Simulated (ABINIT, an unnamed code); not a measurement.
# GaCuSe2 (I-42d): one GW calculation in two programs, part 2 of 2

Wanted: a cross-check of GW on GaCuSe2 (I-42d) between programs and kinds of potentials.

ABINIT 10.8.3 and the unnamed code; PBE and many-body steps on it, plane waves. Known limits of the many-body steps: not at the basis limit; screening runs away on this mesh; d shell near the gap, gap tends to lie low; no spin-orbit coupling; coarse k mesh.

So far. Step 3 (Screening, 2×2×2 mesh, 203 bands, screening to 114.3 eV): Local fields lower ε∞ by 9 %. The value itself is an artefact of the mesh, where one narrow direct gap carries too much weight. Step 4 (ABINIT, norm-conserving, Godby-Needs plasmon pole): The gap on the mesh goes from 0.22 eV to 0.60 eV, a correction of +0.37 eV.

In doubt: a PseudoDojo file used here is known to give poor structures and forces (steps 2, 3, 4, 5), which bears on pressures, cells, forces and phonons; one-shot GW on d or f shells is unsure (step 6), so the values of those runs are not to be relied on.

## Step 5: unnamed code, norm-conserving, Godby-Needs plasmon pole

This step: unnamed code; G0W0 on PBE, plane waves, norm-conserving pseudopotentials.

Now the one-shot GW correction: screening in the RPA, then the self-energy of the levels asked for.

File input.yaml:

```yaml
crystal:
  lattice:
    - [-2.80955, 2.80955, 5.513]
    - [2.80955, -2.80955, 5.513]
    - [2.80955, 2.80955, -5.513]
  atoms:
    - { symbol: Ga, position: [0.5, 0.5, 0.0] }
    - { symbol: Ga, position: [0.25, 0.75, 0.5] }
    - { symbol: Cu, position: [0.0, 0.0, 0.0] }
    - { symbol: Cu, position: [0.75, 0.25, 0.5] }
    - { symbol: Se, position: [0.375, 0.37562, 0.50062] }
    - { symbol: Se, position: [0.62438, 0.125, 0.99938] }
    - { symbol: Se, position: [0.875, 0.87438, 0.49938] }
    - { symbol: Se, position: [0.12562, 0.625, 0.00062] }
kpoints:
  mp_grid: { grid: [2, 2, 2] }
hamiltonian:
  xc: pbe
  pseudopotentials: { kind: nc, accuracy: stringent }
scf:
  occupations: { method: fixed }
gw:
  n_empty_bands: 115
  ecut_chi: 114.29
  qp_bands: [v2, c2]
  qp_kpoints: [[0.0, 0.0, 0.0]]
  screening: { model: godby_needs }
  pair_densities: pseudo
  plasmon_pole_fit_frequency: 37.3382
basis:
  ecutwfc: 1360.57
```

On the command line:

```
$ dft run input.yaml --threads 16 --pin off --max-ram 29491MiB --backend cpu --events-out ev --progress --plain --runs-dir out
```

Numbers of over 12 decimals in the logs are rounded to 6 here.

The log of the run:

```text
Warning: basis.ecutwfc = 1360.57 eV is below the records' recommended 1551.049016 eV, and the density's cutoff is lower with it unless basis.ecutrho_ratio is high enough to keep the records' density cutoff: compare with a run at a higher cutoff
Engine: dft, aarch64-unknown-linux-gnu
Pseudopotentials: kind: nc
Pseudopotential: Ga, nc, valence charge 21, recommended cutoff 1551.049016 eV (normal), Ga.nc.paw (PseudoDojo's, or run here from an input of PseudoDojo's; its table is named by hamiltonian.pseudopotentials.accuracy)
Pseudopotential: Cu, nc, valence charge 19, recommended cutoff 1414.992085 eV (normal), Cu.nc.paw (PseudoDojo's, or run here from an input of PseudoDojo's; its table is named by hamiltonian.pseudopotentials.accuracy)
Pseudopotential: Se, nc, valence charge 24, recommended cutoff 1414.992085 eV (normal), Se.nc.paw (PseudoDojo's, or run here from an input of PseudoDojo's; its table is named by hamiltonian.pseudopotentials.accuracy)
Functional definition: PBE
  parameter kappa = 0.804
  parameter beta = 0.066725
  exchange = pbe_x(kappa = kappa, mu = beta*pi^2/3)
  correlation = pbe_c(beta = beta)
Crystal: 8 atoms, lattice volume = 174.069 Å³
Basis set: ecut = 1360.57 eV, 19805 PW (Γ)
Bands: 106, of which v1, the nominal top of the filled ones, is band 88 counted from 1 (87 counted from 0)
Symmetry: 8 space group operations
Space group: I-42d (ITA 122), of the structure as read, at distance tolerance 5.6e-5 Å
k-points: 4 of 8
Non-local potential: Ga, projectors of the file, l = 0: 2, l = 1: 2, l = 2: 2
Non-local potential: Cu, projectors of the file, l = 0: 2, l = 1: 2, l = 2: 2
Non-local potential: Se, projectors of the file, l = 0: 2, l = 1: 2, l = 2: 2
Initial density: superposition of atomic densities (chi_scale 0.1, normalization cell, long waves kept (reshape's long-wave potential 0.01 eV rms))
Initial wavefunctions: pseudopotential atomic-orbital guess
Functional: x = pbe(κ = 0.804, μ = 0.219515), c = pbe(β = 0.066725)
SCF iter   1: F=—  HF=-60860.641228 eV  |F-HF|=—  |Δ(HF+E_count)|=         —  Δρ=9.72e-2  dr2=1.24e1  ethr=3.10e-3  ⟨swp⟩=5.0  Hψ=1279  notcnv=0  defer=62
preconditioner: auto → Resta (q_TF=auto, 2.733 Å⁻¹)  ε∞=3.7  [insulator: Δε(μ)=0.270 eV  Ē_g=14.447 eV  n_scr=60 (ndim 8)  ℏωp=23.9 eV  f_vac=0.161  ε∞_Penn≈3.7]
SCF iter   2: F=—  HF=-60856.690750 eV  |F-HF|=—  |Δ(HF+E_count)|=    3.95e0  Δρ=4.09e-2  dr2=2.08e0  ethr=3.10e-3  ⟨swp⟩=3.0  Hψ=855  notcnv=0  defer=60
SCF iter   3: F=—  HF=-60856.437347 eV  |F-HF|=—  |Δ(HF+E_count)|=   2.53e-1  Δρ=3.14e-2  dr2=1.18e0  ethr=1.18e-3  ⟨swp⟩=3.0  Hψ=754  notcnv=0  defer=63
SCF iter   4: F=—  HF=-60856.214032 eV  |F-HF|=—  |Δ(HF+E_count)|=   2.23e-1  Δρ=1.00e-2  dr2=1.01e-1  ethr=6.69e-4  ⟨swp⟩=2.0  Hψ=537  notcnv=0  defer=64
SCF iter   5: F=—  HF=-60856.203925 eV  |F-HF|=—  |Δ(HF+E_count)|=   1.01e-2  Δρ=3.46e-3  dr2=1.38e-2  ethr=5.74e-5  ⟨swp⟩=2.0  Hψ=466  notcnv=0  defer=64
SCF iter   6: F=—  HF=-60856.203927 eV  |F-HF|=—  |Δ(HF+E_count)|=   1.77e-6  Δρ=1.15e-3  dr2=1.53e-3  ethr=7.82e-6  ⟨swp⟩=2.0  Hψ=476  notcnv=0  defer=64
SCF iter   7: F=—  HF=-60856.204656 eV  |F-HF|=—  |Δ(HF+E_count)|=   7.29e-4  Δρ=3.88e-4  dr2=1.18e-4  ethr=8.72e-7  ⟨swp⟩=2.0  Hψ=516  notcnv=0  defer=64
SCF iter   8: F=—  HF=-60856.204716 eV  |F-HF|=—  |Δ(HF+E_count)|=   5.99e-5  Δρ=1.30e-4  dr2=1.66e-5  ethr=6.68e-8  ⟨swp⟩=2.0  Hψ=785  notcnv=0  defer=61
SCF iter   9: F=—  HF=-60856.204727 eV  |F-HF|=—  |Δ(HF+E_count)|=   1.11e-5  Δρ=3.53e-5  dr2=9.64e-7  ethr=9.42e-9  ⟨swp⟩=2.0  Hψ=521  notcnv=0  defer=56
SCF iter  10: F=-60856.204728 eV  HF=-60856.204728 eV  |F-HF|=1.47e-8  |Δ(HF+E_count)|=   5.98e-7  Δρ=6.92e-6  dr2=3.74e-8  ethr=5.68e-11  ⟨swp⟩=11.5  Hψ=2335  notcnv=0
SCF 1 converged in 10 iterations: F = -60856.204728 eV  dr2 = 3.74e-8
NSCF: frozen V_eff on 4 k-points
G₀W₀ screening: q 1/4
[... further progress lines ...]
NSCF: frozen V_eff on 1 k-points
NSCF: frozen V_eff on 1 k-points
[...]
SCF converged after 10 iterations
Free energy (F): -60856.204728 eV
Harris-Foulkes:  -60856.204728 eV  (|F-HF|=1.47e-8)
Internal energy: -60856.204728 eV  (E = F + TS)
E sigma→0 (E₀):  -60856.204728 eV
Fermi energy:    10.140894 eV
--- Per-component energies (eV) ---
  E_band       = -8901.146965
  E_kinetic    = 27517.301972
  E_local      = -66418.024054  (includes V_loc(G=0)·N_el)
  E_nonlocal   = -14639.122642
  E_hartree    = 25610.688071
  E_xc         = -5863.386168
  E_vxc        = -6582.651814  (∫ρ·V_xc dr)
  E_ewald      = -27063.661907
  E_smearing   = -0.000000  (= −TS)
  E_closure    = 0.000000  (closes the sum)
  Σ components = -60856.204728   (vs F -60856.204728, Δ=0.00e0)
--- Band table (eV) ---
  k-point 0: bands = [... 84 lower, 8.6133, 10.0077, 10.0077, 10.1409, 10.3504, 12.0255, 12.3971, 14.1023, ... 14 higher]
  k-point 1: bands = [... 84 lower, 9.3194, 9.3194, 9.6375, 9.6375, 11.3057, 11.3057, 13.4377, 13.4377, ... 14 higher]
  k-point 2: bands = [... 84 lower, 8.7966, 8.9207, 9.0418, 9.5846, 12.3156, 12.7059, 13.3479, 14.2569, ... 14 higher]
  k-point 3: bands = [... 84 lower, 8.9080, 8.9080, 9.2286, 9.2286, 11.9992, 11.9992, 12.0806, 12.0806, ... 14 higher]
--- G₀W₀: ω_p = 37.3382 eV, 8 q-points, 115 empty bands' worth ---
  eigenvalues of the whole cell's RPA ε∞ on this k-mesh (on a slab, of 1 + 4πα/V) = 317.4867, 317.4867, 1211.1160; static W/v taken at q = 0 is 0.002029
  GN-PPA: 620556/1846645 pairs with Re ω̃² < 0 across q-mesh
  bands read: the sum over 203 bands ends inside a degenerate multiplet in 2 slots, whose members it reads at an even weight; the widest, k=1: bands 203 to 204 (counted from 1) at 1/2 each
    ik  band        ε_KS         Σx   Σc(E_QP)       V_xc       Z   E_QP_lin       E_QP  E_QP is
     0    87     10.0077   -28.3625     4.9098   -23.5704  0.7517    10.1252    10.1254  root
     0    88     10.1409   -28.7610     5.0298   -23.8515  0.7508    10.2611    10.2613  root
     0    89     10.3504    -9.7755    -3.5442   -13.7879  0.7982    10.8200    10.8187  root
     0    90     12.0255    -8.5065    -3.3706   -12.0037  0.8015    12.1523    12.1521  root
```

Elapsed: 21 s, on 16 threads of Arm Neoverse V1, shared host; peak memory 2.6 GiB.

Reading the cycles: dr2 is the Hartree energy of the density residual (eV), the measure of convergence; HF is the Harris–Foulkes estimate of the energy, which meets the free energy F at convergence.

Numbers from this step:

- G0W0 gap on the points computed: 0.5574 eV
- starting gap on the mesh: 0.2095 eV
- Z at the valence top: 0.7508
- Z at the conduction bottom: 0.7982
- k of the valence top: 0, 0, 0
- k of the conduction bottom: 0, 0, 0
- gap by the linearised equation: 0.5589 eV

Against G0W0 in ABINIT (2×2×2 mesh, 203 bands, screening to 114.3 eV, Godby-Needs plasmon pole), the gap moves by −0.041 eV.

## Step 6: unnamed code, PAW, contour deformation

This step: G0W0 on PBE, plane waves, PAW.

Changes to input.yaml since step 5:

```diff
@@ -18,3 +18,2 @@
   xc: pbe
-  pseudopotentials: { kind: nc, accuracy: stringent }
 scf:
@@ -26,6 +25,2 @@
   qp_kpoints: [[0.0, 0.0, 0.0]]
-  screening: { model: godby_needs }
-  pair_densities: pseudo
-  plasmon_pole_fit_frequency: 37.3382
-basis:
-  ecutwfc: 1360.57
+  screening: { model: contour_deformation }
```

The log of the run:

```text
[...]
Crystal: 8 atoms, lattice volume = 174.069 Å³
Basis set: ecut = 420 eV, 3451 PW (Γ)
Bands: 77, of which v1, the nominal top of the filled ones, is band 64 counted from 1 (63 counted from 0)
Symmetry: 8 space group operations
[...]
k-points: 4 of 8
[...]
SCF iter   1: F=—  HF=-42696.178178 eV  |F-HF|=—  |Δ(HF+E_count)|=         —  Δρ=1.33e-3  dr2=2.38e-3  ethr=1.77e-3  ⟨swp⟩=5.0  Hψ=916  notcnv=0  defer=42
[...]
SCF iter   8: F=-42696.179301 eV  HF=-42696.179301 eV  |F-HF|=2.61e-9  |Δ(HF+E_count)|=   2.45e-7  Δρ=5.59e-6  dr2=5.18e-8  ethr=7.81e-11  ⟨swp⟩=9.2  Hψ=1173  notcnv=0
SCF 1 converged in 8 iterations: F = -42696.179301 eV  dr2 = 5.18e-8
[...]
NSCF: frozen V_eff on 4 k-points
G₀W₀ screening: q 1/4
[... further progress lines ...]
[...]
SCF converged after 8 iterations
Free energy (F): -42696.179301 eV
[...]
Internal energy: -42696.179301 eV  (E = F + TS)
E sigma→0 (E₀):  -42696.179301 eV
Fermi energy:    8.851276 eV
[...]
--- Band table (eV) ---
  k-point 0: bands = [... 60 lower, 7.3211, 8.7168, 8.7168, 8.8513, 9.0681, 10.7403, 11.1114, 12.8170, ... 9 higher]
  k-point 1: bands = [... 60 lower, 8.0271, 8.0271, 8.3463, 8.3463, 10.0219, 10.0219, 12.1557, 12.1557, ... 9 higher]
  k-point 2: bands = [... 60 lower, 7.5049, 7.6251, 7.7496, 8.2936, 11.0298, 11.4206, 12.0636, 12.9744, ... 9 higher]
  k-point 3: bands = [... 60 lower, 7.6151, 7.6151, 7.9353, 7.9353, 10.7126, 10.7126, 10.7947, 10.7947, ... 9 higher]
--- G₀W₀: contour deformation, 8 samples at zero and on the imaginary axis and 1 off it, 8 q-points, 115 empty bands' worth ---
[...]
0    63      8.7168   -31.4832     5.1543   -26.3763  0.6837     8.7642     8.7643  root
     0    64      8.8513   -31.9666     5.2856   -26.7250  0.6826     8.8952     8.8954  root
     0    65      9.0681   -10.6034    -3.6347   -14.8824  0.7464     9.7299     9.7124  root
     0    66     10.7403    -9.4735    -3.2759   -12.9086  0.7474    10.9006    10.8995  root
```

The job ended after 6.7 s (16 threads; peak memory 0.92 GiB).

This step gave:

| Quantity | Value |
| --- | --- |
| G0W0 gap on the points computed | 0.8170 eV |
| starting gap on the mesh | 0.2169 eV |
| Z at the valence top | 0.6826 |
| Z at the conduction bottom | 0.7464 |
| k of the valence top | 0, 0, 0 |
| k of the conduction bottom | 0, 0, 0 |
| gap by the linearised equation | 0.8347 eV |

Against G0W0 in ABINIT (2×2×2 mesh, 203 bands, screening to 114.3 eV, Godby-Needs plasmon pole), the gap moves by +0.219 eV.

## Step 7: Side by side

Times are wall times on the hardware named with each run, good to a factor of about two. A run's time includes the screening step that it read.

| run | mesh | bands | screening cutoff (eV) | DFT gap (eV) | gap on the mesh (eV) | direct (eV) | ε∞ used | time |
| --- | --- | --- | --- | --- | --- | --- | --- | --- |
| ABINIT, norm-conserving, Godby-Needs plasmon pole | 2×2×2 | 203 | 114.3 | 0.224 | 0.598 | 0.598 | 338.82 | - |
| unnamed code, norm-conserving, Godby-Needs plasmon pole | 2×2×2 | 203 | 114.29 | 0.210 | 0.557 | - | 615.36 | 21 s |
| unnamed code, PAW, contour deformation | 2×2×2 | 179 | 114.29 | 0.217 | 0.817 | - | 566.01 | 6.7 s |

## Step 8: Outcome

* ABINIT, norm-conserving, Godby-Needs plasmon pole: 0.598 eV
* the unnamed code, norm-conserving, Godby-Needs plasmon pole: 0.557 eV
* the unnamed code, PAW, contour deformation: 0.817 eV
* known limits: not at the basis limit; screening runs away on this mesh; d shell near the gap, gap tends to lie low; no spin-orbit coupling; coarse k mesh

In words: unnamed code, norm-conserving, Godby-Needs plasmon pole lies −0.041 eV from ABINIT, norm-conserving, Godby-Needs plasmon pole; the starts differ by −0.015 eV and the shifts by −0.026 eV. The unnamed code, PAW, contour deformation lies +0.219 eV from ABINIT, norm-conserving, Godby-Needs plasmon pole; the starts differ by −0.007 eV and the shifts by +0.226 eV. The unnamed code solves the quasiparticle equation for its root while ABINIT linearises it; linearised, the unnamed code gives 0.835 eV, +0.237 eV from ABINIT. Rows with PAW differ in potentials and in the treatment of core-valence exchange; only pairs with norm-conserving files and the same frequency model test the programs themselves. The unnamed code builds its density on the GW mesh itself and its time holds the whole chain; ABINIT read a density from a denser mesh. Bands and cutoff are finite, so the gap is not at the basis limit. The miss can reach some tenths of an eV and take either sign; the mesh is an error of its own. In the G0W0 runs levels were corrected at 1 k point alone, so a gap called «on the mesh» is the least over those, and an edge elsewhere would be missed. The 2×2×2 mesh is coarse for this cell (its supercell is 14 Å along the shortest edge). The RPA ε∞ on it, from the PBE start, is 317.49 and 1211.12; such meshes misread the long-range screening, most where the gap is narrow. On this mesh the RPA ε∞ passes 90, more than nearly any semiconductor shows; a coarse mesh does this where one point with a narrow direct gap carries much weight. The screening is then too strong, and the G0W0 gap should not be taken as the material's. A d shell, filled or nearly so, lies near the gap. One-shot GW converges very slowly in bands there, not always from below, and on a semilocal start the gap tends to come out low; starts rich in exact exchange can overshoot instead. The many-body steps are scalar-relativistic: spin-orbit coupling is not in them.

[Paths, hosts, dates, memory and timing lines, banners, echoed tables and standing remarks are left out of the program output.]

[Logs are printed without paths, hosts, clocks, repeated set-up lines and the standing remarks that a program may print on its own settings, such as how far it seeks lower states.]

[Runs of the session that timed out or met a known fault of the program may be left out.]

[Hosts, paths, dates, database ids (printed as entryN), source tags and the programs' standing remarks are cut or masked in the printed files.]

[G0W0 gaps are taken among the corrected bands and points alone; a level outside them can change the order at an edge.]

[Where the unnamed code stands beside ABINIT at settings called matched, ABINIT's density can come from a denser mesh and the files from another edition; pairs whose starting gaps differed by over 0.03 eV were left out, so agreement reads better than it is.]
